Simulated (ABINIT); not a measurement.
**CuI (Marshite): G0W0 with and without spin-orbit coupling**

Is the spin-orbit change of the gap of CuI (Marshite) the same in DFT and in GW?

Program: ABINIT 10.8.3. Level of theory: PBE and many-body steps on it, plane waves. Results are calculated unless marked as measured.

This is a report of a sequence of runs, with most program output left out.

The database entry behind the starting cell differs from later determinations by our own check (about 0.15 % long (mineral sample)), so it need not match the best structure at ambient conditions.

In doubt: a PseudoDojo file used here is known to give poor structures and forces, which bears on pressures, cells, forces and phonons.

**1. The starting structure**

The structure is cubic, space group F-43m (No. 216). Conventional cell: a = 6.063 Å, b = 6.063 Å, c = 6.063 Å, α = 90.00°, β = 90.00°, γ = 90.00°. Nearest to Cu lie 4 I at 2.63 Å. Nearest to I lie 4 Cu at 2.63 Å. Farther neighbours and most contacts between anions are not listed.

Structure file:

```cif
data_structure
_symmetry_space_group_name_H-M 'F-43m'
_symmetry_Int_Tables_number 216
_cell_length_a 6.0630
_cell_length_b 6.0630
_cell_length_c 6.0630
_cell_angle_alpha 90.000
_cell_angle_beta 90.000
_cell_angle_gamma 90.000
_cell_volume 222.88
loop_
_atom_site_label
_atom_site_type_symbol
_atom_site_symmetry_multiplicity
_atom_site_Wyckoff_symbol
_atom_site_fract_x
_atom_site_fract_y
_atom_site_fract_z
_atom_site_occupancy
Cu1 Cu 4 d 0.25000 0.25000 0.75000 1
I1 I 4 a 0.00000 0.00000 0.00000 1
```

The cell and positions come from the Crystallography Open Database and are kept as given unless a step says otherwise. Spin-orbit coupling is left out unless a step names it.

**2. Empty states on the mesh, 4×4×4 mesh, 98 bands**

This step: ABINIT 10.8.3; DFT, PBE, plane waves, norm-conserving pseudopotentials.

The sums over transitions need many empty states on a uniform mesh; this step solves for them.

Contents of run.abi:

```
acell 3*1.0 Angstrom
rprim 
  0.000000000000 3.031500000000 3.031500000000
  3.031500000000 -0.000000000000 3.031500000000
  3.031500000000 3.031500000000 0.000000000000
ntypat 2
znucl 29 53
natom 2
typat 1 2
xred 
  0.250000000000 0.250000000000 0.250000000000
  0.000000000000 0.000000000000 0.000000000000
pp_dirpath "pseudos"
pseudos "Cu.upf, I.upf"
ecut 42
ngkpt 4 4 4
nshiftk 1
shiftk 0 0 0
kptopt 1
chksymbreak 0
iscf -2
irdden 1
istwfk *1
nband 98
nbdbuf 8
tolwfr 1e-09
nstep 60
prtvol 0
indata_prefix "in"
outdata_prefix "out"
tmpdata_prefix "tmp"
```

Launch:

```console
$ OMP_NUM_THREADS=1 mpirun -n 8 abinit run.abi > log
```

Wall time 15 s (8 MPI ranks of Arm Neoverse V2, shared host); peak memory 0.62 GiB.

Numbers from this step:

```
gap                                                           : 1.093 eV
k of the valence top                                          : 0, 0, 0
k of the conduction bottom                                    : 0, 0, 0
least direct gap                                              : 1.093 eV
k points computed                                             : 8
lowest point of the top converged band, above the valence top : 64.5623 eV
```

On this mesh the gap is 1.093 eV.

The density comes from a self-consistent run that is not shown.

**3. Screening, 4×4×4 mesh, 90 bands, screening to 119.7 eV**

The RPA dielectric matrix is built and inverted for each q.

This step: RPA screening on PBE, plane waves, norm-conserving pseudopotentials.

run.abi, as its differences from that of step 2:

```diff
@@ -20,10 +20,11 @@
 chksymbreak 0
-iscf -2
-irdden 1
 istwfk *1
-nband 98
-nbdbuf 8
-tolwfr 1e-09
-nstep 60
-prtvol 0
+occopt 1
+irdwfk 1
+optdriver 3
+nband 90
+ecuteps 4.4
+inclvkb 0
+awtr 1
+symchi 1
 indata_prefix "in"
```

Wall time 13 s (8 MPI ranks); peak memory 1.4 GiB; 1.8 min of CPU time.

Numbers from this step:

```yaml
eps_infinity_with_local_fields_on_this_mesh_along_the_program_s_q_direction: 9.467
the_same_without_local_fields: 10.13
plasma_frequency: 25.37 eV
plane_waves_in_the_screening_matrix: 169
```

Local fields lower ε∞ by 7 %.

**4. Scalar-relativistic**

The self-energy is evaluated for the states that the input lists, and the levels follow from it, in one-shot runs by the linearised quasiparticle equation.

This step: G0W0 on PBE, plane waves, norm-conserving pseudopotentials.

run.abi, as its differences from that of step 3:

```diff
@@ -23,8 +23,15 @@
 irdwfk 1
-optdriver 3
+optdriver 4
 nband 90
+gwcalctyp 0
+ecutsigx 42
+symsigma 1
+nkptgw 1
+kptgw 
+  0.0000000000 0.0000000000 0.0000000000
+bdgw 
+  11 17
 ecuteps 4.4
-inclvkb 0
-awtr 1
-symchi 1
+irdscr 1
+ppmodel 1
 indata_prefix "in"
```

Run time: 3.6 s. Hardware: 8 MPI ranks; peak memory 1.1 GiB; 27 s of CPU time.

Numbers from this step:

- G0W0 gap on the points computed: 1.682 eV
- starting gap on the mesh: 1.093 eV
- k of the valence top: 0, 0, 0
- k of the conduction bottom: 0, 0, 0
- Z at the valence top: 0.748
- Z at the conduction bottom: 0.812
- least direct G0W0 gap on the computed points: 1.682 eV

The gap on the mesh goes from 1.09 eV to 1.68 eV, a correction of +0.59 eV.

**5. Empty states on the mesh, 4×4×4 mesh, 198 bands**

This step: DFT, PBE with spin-orbit coupling, plane waves, norm-conserving pseudopotentials.

run.abi, as its differences from that of step 4:

```diff
@@ -15,2 +15,3 @@
 ecut 42
+nspinor 2
 ngkpt 4 4 4
@@ -20,18 +21,10 @@
 chksymbreak 0
+iscf -2
+irdden 1
 istwfk *1
-occopt 1
-irdwfk 1
-optdriver 4
-nband 90
-gwcalctyp 0
-ecutsigx 42
-symsigma 1
-nkptgw 1
-kptgw 
-  0.0000000000 0.0000000000 0.0000000000
-bdgw 
-  11 17
-ecuteps 4.4
-irdscr 1
-ppmodel 1
+nband 198
+nbdbuf 18
+tolwfr 1e-09
+nstep 60
+prtvol 0
 indata_prefix "in"
```

It took 1.7 min on 8 MPI ranks; peak memory 0.99 GiB.

Numbers from this step:

| Quantity | Value |
| --- | --- |
| gap | 0.9388 eV |
| k of the valence top | 0, 0, 0 |
| k of the conduction bottom | 0, 0, 0 |
| least direct gap | 0.9388 eV |
| k points computed | 8 |
| lowest point of the top converged band, above the valence top | 64.3530 eV |

On this mesh the gap is 0.939 eV.

The density comes from a self-consistent run that is not shown, made with spin-orbit coupling and fully relativistic files.

**6. Screening, 4×4×4 mesh, 180 bands, screening to 119.7 eV**

This step: RPA screening on PBE with spin-orbit coupling, plane waves, norm-conserving pseudopotentials.

run.abi, as its differences from that of step 5:

```diff
@@ -21,10 +21,11 @@
 chksymbreak 0
-iscf -2
-irdden 1
 istwfk *1
-nband 198
-nbdbuf 18
-tolwfr 1e-09
-nstep 60
-prtvol 0
+occopt 1
+irdwfk 1
+optdriver 3
+nband 180
+ecuteps 4.4
+inclvkb 0
+awtr 1
+symchi 1
 indata_prefix "in"
```

The job ended after 2.1 min (8 MPI ranks; peak memory 4 GiB).

This step gave:

```
ε∞ with local fields, on this mesh, along the program's q direction : 10.34
the same without local fields                                       : 11.00
plasma frequency                                                    : 25.37 eV
plane waves in the screening matrix                                 : 169
```

**7. With spin-orbit coupling**

This step: G0W0 on PBE with spin-orbit coupling, plane waves, norm-conserving pseudopotentials.

run.abi, as its differences from that of step 6:

```diff
@@ -24,8 +24,15 @@
 irdwfk 1
-optdriver 3
+optdriver 4
 nband 180
+gwcalctyp 0
+ecutsigx 42
+symsigma 0
+nkptgw 1
+kptgw 
+  0.0000000000 0.0000000000 0.0000000000
+bdgw 
+  23 30
 ecuteps 4.4
-inclvkb 0
-awtr 1
-symchi 1
+irdscr 1
+ppmodel 1
 indata_prefix "in"
```

The job ended after 50 s (8 MPI ranks; peak memory 2.6 GiB; 6.7 min of CPU time).

This step gave:

| Quantity | Value |
| --- | --- |
| G0W0 gap on the points computed | 1.515 eV |
| starting gap on the mesh | 0.9388 eV |
| k of the valence top | 0, 0, 0 |
| k of the conduction bottom | 0, 0, 0 |
| Z at the valence top | 0.753 |
| Z at the conduction bottom | 0.811 |
| least direct G0W0 gap on the computed points | 1.515 eV |

Against G0W0 in ABINIT (4×4×4 mesh, 90 bands, screening to 119.7 eV, Godby-Needs plasmon pole), the gap moves by −0.167 eV.

**8. Side by side**

Times are wall times on 8 MPI ranks of Arm Neoverse V2, shared host, good to a factor of about two. A run's time includes the screening step that it read.

```
                     run   mesh  bands  screening cutoff (eV)  DFT gap (eV)  gap on the mesh (eV)  direct (eV)  ε∞ used   time
     scalar-relativistic  4×4×4     90                  119.7         1.093                 1.682        1.682     9.47   17 s
with spin-orbit coupling  4×4×4    180                  119.7         0.939                 1.515        1.515    10.34  3 min
```

**9. Outcome**

```yaml
scalar_relativistic: 1.682 eV
with_spin_orbit_coupling: 1.515 eV
known_limits: not at the basis limit; screening head approximate; d shell near the gap, gap tends to lie low; no spin-orbit coupling in some runs; coarse k mesh
```

In words: With spin-orbit coupling: −0.167 eV against scalar-relativistic, −0.154 eV of it in the start. Bands and cutoff are finite, so the gap is not at the basis limit. The miss can reach some tenths of an eV and take either sign; the mesh is an error of its own. In the G0W0 runs levels were corrected at 1 k point alone, so a gap called «on the mesh» is the least over those, and an edge elsewhere would be missed. The long-wavelength limit of the screening leaves out the non-local commutator, which shifts ε∞. A d shell, filled or nearly so, lies near the gap. One-shot GW converges very slowly in bands there, not always from below, and on a semilocal start the gap tends to come out low; starts rich in exact exchange can overshoot instead.

[Paths, hosts, dates, memory and timing lines, banners, echoed tables and standing remarks are left out of the program output.]

[Logs are printed without paths, hosts, clocks, repeated set-up lines and the standing remarks that a program may print on its own settings, such as how far it seeks lower states.]

[Runs of the session that timed out or met a known fault of the program may be left out.]

[Hosts, paths, dates, database ids (printed as entryN), source tags and the programs' standing remarks are cut or masked in the printed files.]

[G0W0 gaps are taken among the corrected bands and points alone; a level outside them can change the order at an edge.]

[Where the unnamed code stands beside ABINIT at settings called matched, ABINIT's density can come from a denser mesh and the files from another edition; pairs whose starting gaps differed by over 0.03 eV were left out, so agreement reads better than it is.]
